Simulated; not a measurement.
# Mg_Ga-H (0) in a 64-atom cell of GaP (F-43m), part 2 of 2

How does the lattice of GaP (F-43m) respond to Mg_Ga-H at charge 0, and which states lie at the filling edge? The model is a cell of 64 host atoms with 1 Mg put on a site of the host and 1 H added.

Plane-wave PAW DFT, PBE; relaxation and single points of a defect supercell.

So far. Step 2 (Geometry, PBE): Neighbours of the added atoms: H65: P8 1.42, Ga19 2.63, Ga12 2.63 Å.

**3. Single point**

Level of this step: plane-wave PAW DFT, PBE; single point of a neutral defect supercell on the structure relaxed with PBE.

Defect states can disperse in a cell of this size, so the energy is taken again at a 2×2×2 shifted mesh, on the relaxed structure. This run also reports how far each state near the gap is spread.

The sampling is now a 2×2×2 shifted mesh.

q0.point/input.yaml

```yaml
crystal:
  checkpoint: "../q0.relax_smeared.run"
  host: checkpoint
basis:
  ecutwfc: 420
  xc_grid: 2
hamiltonian:
  xc: pbe
kpoints:
  mp_grid: { grid: [2, 2, 2], shift: [0.5, 0.5, 0.5] }
scf:
  occupations: { method: fermi_dirac, width: 0.01 }
  max_iter: 100
output:
  forces: true
  eigenvalues: true
  charged_corrections:
    epsilon: 10.63
    static_epsilon: 12.86
    defect_position: [0.5, 0.5, 0.5]
  eigenstates: { localisation: true }
  populations: true
  band_densities: [{ bands: [v1, v1] }, { bands: [c1, c1] }]
  write_density: true
  write_potential: true
  volumetric_format: npy
checkpoint:
  read: "../q0.relax_smeared.run"
  write: "../q0.point.run"
  compress: false
  write_wavefunctions: false
  write_every: 100000
```

Started as:

```console
dft run input.yaml --threads 4 --pin off --max-ram 7536MiB --backend cpu --events-out ev --progress --plain --runs-dir out
```

Numbers of over 12 decimals in the logs are rounded to 6 here.

The log of the run:

```text
[...]
crystal.checkpoint: the structure is that of <dir>, a `relax` run, at its step 8: its result, under pbe at a charge of 0 e; 65 atoms read, 0 with a starting moment; crystal.structure_sha256 for this input is
[...]
Crystal: 65 atoms, lattice volume = 1335.349 Å³
Basis set: ecut = 420 eV, 26001 PW (Γ), exchange–correlation on 150×150×150 points (8 copies of the dense FFT grid, shifted against one another)
Bands: 352, of which v1, the nominal top of the filled ones, is band 287 counted from 1 (286 counted from 0)
Symmetry: 1 space group operations
[...]
k-points: 4 of 8 (time reversal used)
[...]
SCF iter   8: F=-143421.432889 eV  HF=-143421.432889 eV  |F-HF|=5.50e-9  |Δ(HF+E_count)|=   2.85e-7  Δρ=1.17e-6  dr2=1.82e-8  ethr=1.74e-11  ⟨swp⟩=12.0  Hψ=9816  notcnv=0
SCF 1 converged in 8 iterations: F = -143421.432889 eV  dr2 = 1.82e-8
[...]
SCF converged after 8 iterations
Free energy (F): -143421.432889 eV
[...]
Internal energy: -143421.432889 eV  (E = F + TS)
E sigma→0 (E₀):  -143421.432889 eV
Fermi energy:    7.289868 eV
[...]
--- Forces (eV/Å), atoms counted from 1 ---
  atom   1  Ga    -0.00496792    -0.00579628     0.00464806
  atom   2  Ga     0.01036561     0.00545103    -0.00585165
  [... 5 atoms left out ...]
  atom   8  P      0.24455859     0.24670287    -0.24284130
  [... 19 atoms left out ...]
  atom  28  Ga     0.00100637    -0.00539999    -0.01361508
  [... 2 atoms left out ...]
  atom  31  P      0.02124087    -0.01754313     0.01578519
  [... 14 atoms left out ...]
  atom  46  P     -0.01563956    -0.01371895    -0.02416931
  [... 3 atoms left out ...]
  atom  50  Ga    -0.00537866     0.00111900    -0.01325776
  [... 2 atoms left out ...]
  atom  53  P     -0.01936291     0.02153815     0.01508517
  [... 3 atoms left out ...]
  atom  57  Mg    -0.05461962    -0.05691288     0.05694052
  atom  58  Ga    -0.00234916     0.00197466    -0.00047744
  atom  59  Ga     0.00004404    -0.00024833     0.00417909
  atom  60  Ga     0.00208843    -0.00227972    -0.00027851
  [... 5 atoms left out ...]
  max |Σ_I F_I| component: 7.30e-6 eV/Å
--- Band table (eV) ---
[...]
[... further k-points left out ...]
--- Löwdin populations: 65 sites ---
  site symbol       q [e]
     0     Ga     12.9440
     1     Ga     12.9514
  [... 5 atoms left out ...]
     7      P      5.1195
  [... 19 atoms left out ...]
    27     Ga     12.9521
  [... 2 atoms left out ...]
    30      P      5.3700
  [... 14 atoms left out ...]
    45      P      5.3700
  [... 3 atoms left out ...]
    49     Ga     12.9521
  [... 2 atoms left out ...]
    52      P      5.3699
  [... 3 atoms left out ...]
    56     Mg      8.6099
    57     Ga     12.9512
    58     Ga     12.9512
    59     Ga     12.9512
  [... 5 atoms left out ...]
  spilling = 0.002951 (of n_electrons = 574.000000)
--- Band densities, each state counted as filled ---
  window                                       electrons  max residual (eV)  cut levels
  bands: [v1, v1]                               2.000000             3.0e-9           1
  bands: [c1, c1]                               2.000000             2.2e-4           0
```

Wall time 3 min (4 threads of Arm Neoverse V2, shared host); peak memory 4.8 GiB; 12 min of CPU time.

Under PBE at a 2×2×2 shifted mesh the largest force component on this structure is 0.25 eV/Å, so it isn't at rest in these settings.

From eigenstates.tsv, first k-point; energies on the run's zero. The participation number counts the atoms that a state is spread over, of 65; bands count from 0.

| spin | band | energy (eV) | occupation | participation | largest share on | share |
| --- | --- | --- | --- | --- | --- | --- |
| both | 281 | 5.825 | 2.00 | 39.0 | P53 | 0.05 |
| both | 282 | 6.006 | 2.00 | 45.8 | P48 | 0.03 |
| both | 283 | 6.085 | 2.00 | 36.6 | P46 | 0.08 |
| both | 284 | 6.085 | 2.00 | 36.6 | P53 | 0.09 |
| both | 285 | 6.499 | 2.00 | 44.9 | P31 | 0.06 |
| both | 286 | 6.499 | 2.00 | 44.9 | P46 | 0.06 |
| both | 287 | 8.066 | 0.00 | 19.2 | P8 | 0.13 |
| both | 288 | 8.448 | 0.00 | 50.3 | Ga25 | 0.03 |
| both | 289 | 8.622 | 0.00 | 62.8 | Ga4 | 0.02 |
| both | 290 | 8.622 | 0.00 | 62.8 | Ga2 | 0.03 |
| both | 291 | 8.882 | 0.00 | 51.5 | Mg57 | 0.04 |

Under PBE at the first k-point of a 2×2×2 shifted mesh, the highest filled state is spread over 45 of 65 atoms, and the lowest empty one, 1.57 eV above it, is spread over 19 of 65 atoms.

Löwdin populations of the atoms near the centre, and their excess over far atoms of the same element, which can also hold differences between inequivalent host sites (the log counts sites from 0):

| atom | distance from the centre (Å) | electrons | excess |
| --- | --- | --- | --- |
| Mg57 | 0.05 | 8.610 | - |
| P31 | 2.47 | 5.370 | 0.365 |
| P53 | 2.47 | 5.370 | 0.364 |
| P46 | 2.47 | 5.370 | 0.364 |
| P8 | 2.82 | 5.119 | 0.114 |
| Ga58 | 3.88 | 12.951 | 0.004 |
| Ga60 | 3.88 | 12.951 | 0.004 |
| Ga59 | 3.88 | 12.951 | 0.004 |

Smooth density of the highest filled band in the ac plane at fractional y = 0.500, through the centre, with atoms of Ga and Mg within 0.45 Å of it.

Values in units of 1e-3 Å⁻³, 13 rows by 16 columns, each cell a mean:
```
2.1 1.6 0.7 0.2 0.1 0.3 0.2 0.4 1.2 1.0 0.6 0.2 0.1 0.3 0.3 0.9
0.7 1.2 1.7 1.3 0.7 1.5 1.0 0.2 0.3 1.0 1.4 0.8 0.8 1.8 1.0 0.2
0.0 0.4 1.7 2.1 1.9 1.2 0.7 0.1 0.0 0.3 1.1 1.3 1.7 1.6 0.9 0.1
0.0 0.2 0.3 1.2 3.1 1.3 0.4 0.1 0.1 0.3 0.3 1.5 2.9 0.9 0.4 0.1
0.4 1.0 0.7 0.3 0.8 1.5 2.3 1.2 0.9 2.3 1.4 0.3 0.7 1.4 1.3 0.5
0.7 1.2 0.8 0.2 0.2 1.2 3.2 1.9 1.3 3.0 1.9 0.3 0.1 0.4 1.0 0.9
2.5 0.5 0.3 0.1 0.1 0.4 0.9 1.2 1.8 1.2 0.8 0.1 0.0 0.1 0.2 1.2
0.6 1.1 0.9 0.3 0.1 0.2 0.1 0.3 1.8 3.4 2.0 0.5 0.3 0.9 0.6 0.2
0.1 0.4 0.9 0.8 0.4 0.6 0.2 0.2 0.8 1.5 1.6 1.4 0.9 1.7 1.1 0.2
0.0 0.1 0.4 1.4 1.7 0.4 0.2 0.1 0.1 0.1 0.7 1.9 4.2 0.9 0.4 0.1
0.2 0.4 0.2 0.2 0.8 1.0 0.7 0.2 0.2 0.5 0.4 0.3 1.4 2.3 1.2 0.3
0.9 1.6 0.8 0.1 0.2 0.6 1.1 0.7 0.5 1.4 1.0 0.2 0.5 1.1 1.5 1.2
2.7 1.1 0.5 0.1 0.0 0.1 0.6 1.2 2.1 0.7 0.4 0.1 0.0 0.2 1.2 2.1
```
Columns run along a (11.0 Å), rows up along c (11.0 Å). Atoms in or near the plane, at fractional coordinates: Ga at (0.00, 0.00), Ga at (0.24, 0.24), Ga at (0.00, 0.50), Ga at (0.25, 0.75), Ga at (0.50, 0.00), Ga at (0.75, 0.25), Mg at (0.50, 0.50), Ga at (0.75, 0.75).

Smooth density of the lowest empty band in the ac plane at fractional y = 0.500, through the centre, with atoms of Ga and Mg within 0.45 Å of it.

Values in units of 1e-2 Å⁻³, 13 rows by 16 columns, each cell a mean:
```
0.1 0.0 0.0 0.0 0.0 0.0 0.0 0.0 0.0 0.0 0.0 0.0 0.0 0.0 0.0 0.0
0.0 0.0 0.0 0.0 0.0 0.0 0.0 0.0 0.0 0.0 0.0 0.1 0.1 0.1 0.1 0.0
0.0 0.1 0.1 0.1 0.0 0.0 0.0 0.0 0.0 0.0 0.0 0.1 0.1 0.1 0.1 0.0
0.1 0.1 0.2 0.1 0.0 0.0 0.0 0.0 0.0 0.0 0.0 0.1 0.0 0.1 0.0 0.0
0.0 0.0 0.0 0.0 0.0 0.0 0.0 0.0 0.1 0.2 0.1 0.0 0.1 0.0 0.0 0.0
0.1 0.1 0.0 0.0 0.0 0.1 0.3 0.2 0.1 0.1 0.1 0.0 0.0 0.0 0.0 0.0
0.0 0.1 0.0 0.0 0.1 0.7 2.0 1.3 0.9 0.0 0.1 0.0 0.0 0.0 0.0 0.0
0.1 0.1 0.1 0.1 0.1 0.8 2.9 2.9 1.0 0.1 0.0 0.0 0.0 0.0 0.0 0.0
0.0 0.0 0.3 1.3 1.6 0.5 0.7 1.0 0.5 0.1 0.0 0.0 0.0 0.0 0.0 0.0
0.0 0.0 0.3 0.3 0.0 1.8 0.2 0.1 0.1 0.0 0.0 0.0 0.0 0.0 0.0 0.0
0.1 0.2 0.1 0.4 0.9 0.9 0.2 0.0 0.0 0.0 0.0 0.1 0.1 0.1 0.0 0.0
0.2 0.4 0.3 0.1 0.1 0.1 0.0 0.1 0.1 0.0 0.0 0.1 0.1 0.1 0.0 0.0
0.1 0.2 0.1 0.0 0.0 0.0 0.1 0.1 0.0 0.0 0.0 0.1 0.1 0.0 0.0 0.1
```
Columns run along a (11.0 Å), rows up along c (11.0 Å). Atoms in or near the plane, at fractional coordinates: Ga at (0.00, 0.00), Ga at (0.24, 0.24), Ga at (0.00, 0.50), Ga at (0.25, 0.75), Ga at (0.50, 0.00), Ga at (0.75, 0.25), Mg at (0.50, 0.50), Ga at (0.75, 0.75).

Electrostatic potential energy in the ac plane at fractional y = 0.500, through the centre, with atoms of Ga and Mg within 0.45 Å of it. With pseudopotentials it is smooth inside the atoms' cores, unlike the true potential.

Values in eV, 13 rows by 16 columns, each cell a mean:
```
-13   1   9  10  11  10   5 -10 -13   0   9  11  11  10   4 -11
  7   8   9   7   6   8   8   7   7   8   9   8   7   8   8   7
 11  10   5 -11 -13   0   9  10  11  10   5 -10 -12   1   9  10
 11  10   4 -13 -15  -1  10  11  11  10   3 -14 -15  -2   9  11
  9   9   8   5   4   8   9   9   9   9   8   4   3   7   9   9
 -8   3   9  10  10  10   7  -3  -7   4   9  10  10  10   6  -6
-16  -3   9  11  11  10   4 -14 -16  -2   9  11  11  10   3 -15
 -2   6   9  10  10  10   7   1   0   6   9  10  10   9   7   0
 10  10   8   1   0   7   9  10  10  10   8   1  -2   5   9  10
 11  10   1 -15 -15  -1  10  11  11  10   4 -14 -16  -5   9  11
 10   9   5  -8  -9   4   9  10  10  10   7  -5  -9   3   9  10
  4   7   8   8   9   9   8   5   3   7   9   9   9   9   8   5
-15  -1   9  11  11  10   4 -13 -15  -2   9  11  11  10   3 -13
```
Columns run along a (11.0 Å; values clipped at the 3rd and 97th percentile), rows up along c (11.0 Å). Atoms in or near the plane, at fractional coordinates: Ga at (0.00, 0.00), Ga at (0.24, 0.24), Ga at (0.00, 0.50), Ga at (0.25, 0.75), Ga at (0.50, 0.00), Ga at (0.75, 0.25), Mg at (0.50, 0.50), Ga at (0.75, 0.75).

From the caveats of place-levels on the PBE run of this state at a 2×2×2 shifted mesh, each cut to its opening words:

- charge 0: its displacements don't fall off away from the defect: farther atoms stand 0.033 Å off the host's places

**4. Results**

```json
{
  "charge": "0",
  "total moment": "none, the run has no spin polarisation",
  "energy gained in the first finished relaxation of this state as set up": "1.64 eV, from the start as set up",
  "largest displacement from the places given at the start": "0.45 Å",
  "atoms nearest to the centre": "Mg 0.05, P 2.47, P 2.47, P 2.47, P 2.82, Ga 3.88, Ga 3.88, Ga 3.88, Ga 3.93, Ga 3.93, Ga 3.93, Ga 3.93, Ga 3.93, Ga 3.93 Å",
  "highest filled state at the first k-point": "spread over 45 of 65 atoms",
  "lowest empty state at the first k-point": "1.57 eV above it, spread over 19 of 65 atoms"
}
```

What this shows: At charge 0 the cell relaxes by 1.64 eV from its start (a figure that depends in part on that start) in its first finished relaxation; after the last one (PBE) atoms stand up to 0.45 Å from the places given at the start; at the first k-point the highest filled state is spread over 45 of 65 atoms and the lowest empty one lies 1.57 eV above it. place-levels (PBE) holds charge 0 at 0 μB. The energy fell by 1.638 eV from the randomly displaced start; against the sites as typed, P8 ends farthest off, by 0.45 Å, once the mean shift is taken out. Limits: PBE makes the gap too small and tends to spread out bound carriers; force components of up to 0.25 eV/Å remain in a run at the final settings.

[Logs are printed without paths, hosts, clocks, repeated set-up lines and the standing remarks that a program may print on its own settings, such as how far it seeks lower states.]

[Hosts, paths, dates, database ids (printed as entryN), source tags and the programs' standing remarks are cut or masked in the printed files.]

[A defect's name tells the site on which it was built; relaxed atoms can leave that site.]

[For some hosts the program warned that the k-mesh of the response run may be too coarse for force constants and the static dielectric constant; such warnings are not shown here.]
